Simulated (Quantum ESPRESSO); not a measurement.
## Angle-resolved view of the (111) face of bcc Li (12-atom slab)

How far below the vacuum do the levels of the (111) face of bcc Li (12-atom slab) lie, and where along the normal do they sit?

Calculated with Quantum ESPRESSO 7.5; DFT, LDA, plane waves, ultrasoft GBRV pseudopotentials, scalar-relativistic.

Report form: the programs' logs are mostly left out.

### 1. Starting point

It takes space group Im-3m (No. 229, cubic). Conventional cell: a = 3.509 Å, b = 3.509 Å, c = 3.509 Å, α = 90.00°, β = 90.00°, γ = 90.00°. Nearest to Li lie 8 Li at 3.04 Å.

### 2. The crystal that the slab is cut from: self-consistent run

The crystal itself, as given and without relaxation, is the reference for what the surface changes.

scf.in

```
&control
  calculation = 'scf'
  prefix = 'pes'
  outdir = './tmp'
  pseudo_dir = './pp'
  tprnfor = .true.
  tstress = .true.
/
&system
  ibrav = 0
  nat = 1
  ntyp = 1
  ecutwfc = 40.0
  ecutrho = 200.0
  occupations = 'smearing'
  nbnd = 14
  smearing = 'fd'
  degauss = 0.00367
/
&electrons
  conv_thr = 1e-09
  mixing_beta = 0.5
  electron_maxstep = 120
/
ATOMIC_SPECIES
Li 6.9400 li_lda_v1.4.uspp.F.UPF
CELL_PARAMETERS angstrom
 -1.754650000 1.754650000 1.754650000
 1.754650000 -1.754650000 1.754650000
 1.754650000 1.754650000 -1.754650000
ATOMIC_POSITIONS crystal
Li 0.000000000 0.000000000 0.000000000
K_POINTS automatic
16 16 16 0 0 0
```

On the command line:

```bash
$ OMP_NUM_THREADS=1 mpirun -n 8 pw.x -nk 8 -in scf.in > scf.out
```

Wall time 4.1 s (8 MPI ranks of Arm Neoverse N1, shared host).

This step gave:

| Item | Value |
| --- | --- |
| free energy | -194.4802 eV |
| Fermi energy | 0.6238 eV |
| pressure | -1.561 GPa |

The run ends at a pressure of -1.56 GPa.

### 3. The crystal that the slab is cut from: levels for the DOS

The levels for the density of states are solved on the fixed potential, without another SCF cycle.

nscf.in, as its differences from scf.in of step 2:

```diff
@@ -1,3 +1,3 @@
 &control
-  calculation = 'scf'
+  calculation = 'nscf'
   prefix = 'pes'
@@ -5,4 +5,3 @@
   pseudo_dir = './pp'
-  tprnfor = .true.
-  tstress = .true.
+  verbosity = 'high'
 /
@@ -23,2 +22,3 @@
   electron_maxstep = 120
+  diago_full_acc = .true.
 /
@@ -33,2 +33,2 @@
 K_POINTS automatic
-16 16 16 0 0 0
+20 20 20 0 0 0
```

On the command line:

```bash
$ OMP_NUM_THREADS=1 mpirun -n 8 pw.x -nk 8 -in nscf.in > nscf.out
```

Elapsed: 5.2 s, on 8 MPI ranks.

This step gave:

```yaml
fermi_energy: 0.6391 eV
```

### 4. Projected DOS and spectra

projwfc.x splits the states by atom and shell, which the spectra need, since each shell has its own cross section.

projwfc.in

```
&projwfc
  prefix = 'pes'
  outdir = './tmp'
  filpdos = 'pes'
  ngauss = 0
  degauss = 0.00735
  DeltaE = 0.05
  Emin = -29.36
  Emax = 12.64
/
```

On the command line:

```bash
$ OMP_NUM_THREADS=1 mpirun -n 8 projwfc.x -nk 8 -in projwfc.in > projwfc.out
```

The job ended after 1.1 s (8 MPI ranks; 8.3 s of CPU time).

Numbers from this step:

```yaml
zero_of_energy: Fermi level
share_of_occupied_states_in_no_projected_shell: 0.0012 of the occupied states in the window
dos_at_the_fermi_level: 0.5101 states/eV/cell
```

This run's widths, added to any smearing of the DOS itself: Gaussian 0.3 eV, Lorentzian 0.05 eV plus 0.08 an eV of depth. Intensity against binding energy, zero at the Fermi level; values in % of the maximum within 13 eV:

```tsv
binding energy (eV)	21.2 eV	100 eV	1486.7 eV	5414.7 eV = 5950 eV
-1.43	1.04	0.977	0.922	0.918
-1.13	1.35	1.25	1.17	1.16
-0.83	1.86	1.68	1.56	1.55
-0.43	3.81	3.25	2.90	2.88
-0.13	25.4	19.1	15.7	15.5
-0.03	48.0	35.7	29.1	28.7
0.17	89.4	67.8	56.0	55.3
0.57	96.8	79.5	69.4	68.8
0.87	99.9	86.5	78.0	77.5
1.17	96.9	88.0	81.5	81.1
1.47	98.7	93.7	88.8	88.4
1.77	97.5	96.6	93.4	93.2
2.17	95.3	99.4	98.5	98.4
2.47	91.7	99.3	100.0	100.0
2.77	84.4	94.7	96.8	96.8
3.17	59.7	69.7	72.3	72.4
3.47	27.7	32.6	33.9	34.0
3.77	9.45	10.9	11.3	11.3
4.07	4.53	5.12	5.25	5.25
4.37	2.82	3.14	3.20	3.20
4.77	1.78	1.96	1.98	1.99
5.07	1.35	1.48	1.49	1.49
```

Recipe: projected DOS times atomic cross section and asymmetry factor (unpolarised light, 54.7° from the beam), occupied states only, Fermi edge at 300 K, a Lorentzian width of 0.05 eV growing by 0.08 eV per eV of binding energy, and a resolution of 0.3 eV. Curves are cut 10 eV under the photon energy, above any shell that the free atom's threshold puts out of reach, or at the lower edge of the window: 5.1 eV at 21.2 eV, 5.1 eV at 100 eV, 5.1 eV at 1486.7 eV, 5.1 eV at 5414.7 eV and 5.1 eV at 5950 eV. Matrix elements of the solid and inelastic losses aren't modelled, nor non-dipole terms, which matter above 3 keV.

Share of each shell in the spectrum's area (%), by photon energy:

```tsv
shell	21.2 eV	100 eV	1486.7 eV	5414.7 eV	5950 eV
Li 2s	69.6	89.4	99.2	99.8	99.8
Li 2p	30.4	10.6	0.8	0.2	0.2
```

At the Fermi level the DOS is 0.51 states/eV a cell, and on the broadened curves Li 2p holds 90 % of the total there.

### 5. Relaxing the atoms

System of this step: Li. The cell holds 12 atoms: 12 Li. Its edges and angles: a = 4.963 Å, b = 4.963 Å, c = 24.144 Å, α = 90.0°, β = 90.0°, γ = 60.0°. It derives from Li. How the cell was made: stoichiometric; both faces alike. Regions: L1, 1 atom (1 Li); L2, 1 atom (1 Li); L3, 1 atom (1 Li); mid, 4 atoms (4 Li); rest, 5 atoms (5 Li). Vacuum lies along c.

The cut or typed positions aren't at rest, and spectra shift with geometry, so the relaxation comes first. 4 atoms are held to stand for the bulk.

relax.in

```
&control
  calculation = 'relax'
  prefix = 'pes'
  outdir = './tmp'
  pseudo_dir = './pp'
  tprnfor = .true.
  nstep = 45
  forc_conv_thr = 0.00117
/
&system
  ibrav = 0
  nat = 12
  ntyp = 1
  ecutwfc = 40.0
  ecutrho = 200.0
  occupations = 'smearing'
  nbnd = 29
  smearing = 'fd'
  degauss = 0.00367
/
&electrons
  conv_thr = 1.2e-08
  mixing_beta = 0.3
  electron_maxstep = 120
  mixing_mode = 'local-TF'
/
&ions
/
ATOMIC_SPECIES
Li 6.9400 li_lda_v1.4.uspp.F.UPF
CELL_PARAMETERS angstrom
 4.962899654 0.000000000 0.000000000
 2.481449827 4.297997177 0.000000000
 0.000000000 0.000000000 24.143524148
ATOMIC_POSITIONS crystal
Li 0.000000000 0.000000000 0.730776669
Li 0.333333333 0.333333333 0.688817274
Li 0.666666667 0.666666667 0.646857880
Li 0.000000000 0.000000000 0.604898486
Li 0.333333333 0.333333333 0.562939091 0 0 0
Li 0.666666667 0.666666667 0.520979697 0 0 0
Li 0.000000000 0.000000000 0.479020303 0 0 0
Li 0.333333333 0.333333333 0.437060909 0 0 0
Li 0.666666667 0.666666667 0.395101514
Li 0.000000000 0.000000000 0.353142120
Li 0.333333333 0.333333333 0.311182726
Li 0.666666667 0.666666667 0.269223331
K_POINTS automatic
6 6 1 0 0 0
```

On the command line:

```bash
$ OMP_NUM_THREADS=1 mpirun -n 8 pw.x -nk 4 -in relax.in > relax.out
```

The job ended after 11 min (8 MPI ranks).

Step by step:

```tsv
step	energy less that of the first step (eV)	largest force (eV/Å)
1	0.0000	0.2177
2	-0.0027	0.2140
3	-0.0057	0.2100
4	-0.0100	0.2040
5	-0.0162	0.1947
6	-0.0250	0.1806
7	-0.0367	0.1590
8	-0.0512	0.1264
9	-0.0660	0.0904
10	-0.0719	0.1325
11	-0.0721	0.1316
12	-0.0723	0.1315
13	-0.0727	0.1322
14	-0.0733	0.1337
15	-0.0742	0.1366
16	-0.0754	0.1413
17	-0.0769	0.1488
18	-0.0784	0.1605
19	-0.0790	0.1743
20	-0.0792	0.1755
21	-0.0793	0.1764
22	-0.0796	0.1774
```

The atoms that moved most (Å):

```tsv
atom	dx	dy	dz	length
Li2	0.000	0.000	-0.264	0.264
Li11	0.000	0.000	0.264	0.264
Li12	0.000	0.000	0.166	0.166
Li1	0.000	0.000	-0.166	0.166
Li3	0.000	0.000	0.055	0.055
Li10	0.000	0.000	-0.055	0.055
Li9	0.000	0.000	0.033	0.033
Li4	0.000	0.000	-0.033	0.033
```

This step gave:

```
free energy  : -2332.2281 eV
Fermi energy : -1.076 eV
```

The relaxation ends 6.6 meV an atom lower, with a reported largest force of 0.18 eV/Å.

### 6. Self-consistent run

The self-consistent run comes first.

scf.in

```
&control
  calculation = 'scf'
  prefix = 'pes'
  outdir = './tmp'
  pseudo_dir = './pp'
  tprnfor = .true.
/
&system
  ibrav = 0
  nat = 12
  ntyp = 1
  ecutwfc = 40.0
  ecutrho = 200.0
  occupations = 'smearing'
  nbnd = 35
  smearing = 'fd'
  degauss = 0.00367
/
&electrons
  conv_thr = 1.2e-08
  mixing_beta = 0.3
  electron_maxstep = 120
  mixing_mode = 'local-TF'
/
ATOMIC_SPECIES
Li 6.9400 li_lda_v1.4.uspp.F.UPF
CELL_PARAMETERS angstrom
 4.962899560 0.000000000 0.000000000
 2.481449780 4.297995090 0.000000000
 0.000000000 0.000000000 24.143523710
ATOMIC_POSITIONS crystal
Li 0.000000000 0.000000000 0.723893440
Li 0.333333330 0.333333330 0.677872140
Li 0.666666670 0.666666670 0.649132780
Li 0.000000000 0.000000000 0.603535640
Li 0.333333330 0.333333330 0.562939090
Li 0.666666670 0.666666670 0.520979700
Li 0.000000000 0.000000000 0.479020300
Li 0.333333330 0.333333330 0.437060910
Li 0.666666670 0.666666670 0.396464360
Li 0.000000000 0.000000000 0.350867220
Li 0.333333330 0.333333330 0.322127860
Li 0.666666670 0.666666670 0.276106560
K_POINTS automatic
12 12 1 0 0 0
```

On the command line:

```bash
$ OMP_NUM_THREADS=1 mpirun -n 8 pw.x -nk 8 -in scf.in > scf.out
```

Elapsed: 2.2 min, on 8 MPI ranks; 18 min of CPU time.

Numbers from this step:

* free energy: -2332.2800 eV
* Fermi energy: -1.075 eV

### 7. Planar potential and vacuum level

pp.x writes the bare plus Hartree potential and average.x takes its planar mean, whose flat part in the vacuum is the vacuum level.

pp.in

```
&inputpp
  prefix = 'pes'
  outdir = './tmp'
  filplot = 'v.dat'
  plot_num = 11
/
```

average.in

```
1
v.dat
1.0
400
3
3.779
```

On the command line:

```bash
$ OMP_NUM_THREADS=1 pp.x -in pp.in > pp.out
$ OMP_NUM_THREADS=1 average.x < average.in > average.out
```

It took 2.1 s on 1 MPI rank.

Numbers from this step:

```yaml
work_function_upper_face: 3.005 eV
work_function_lower_face: 3.005 eV
```

From the Fermi level. Planar mean, electrostatic potential against z:

```tsv
z (Å)	planar mean, electrostatic potential (eV)
0	3.00
1	3.00
2	3.00
3	3.00
4	2.95
5	2.70
6	1.47
7	-0.115
8	-0.841
9	0.157
10	-0.0113
11	0.0123
12	0.0286
13	0.0119
14	-0.0280
15	0.166
16	-0.885
17	-0.0766
18	1.07
19	2.62
20	2.94
21	2.99
22	3.00
23	3.00
24	3.00
```

(Continued in part 2 of 2.)

[Logs are printed without paths, hosts, clocks, repeated set-up lines and the standing remarks that a program may print on its own settings, such as how far it seeks lower states.]

[Hosts, paths, dates, database ids (printed as entryN), source tags and the programs' standing remarks are cut or masked in the printed files.]

[Maps of the electrostatic potential energy from the unnamed code leave out the sawtooth potential of an applied field or a dipole correction, so their vacuum need not be flat; work functions include it.]
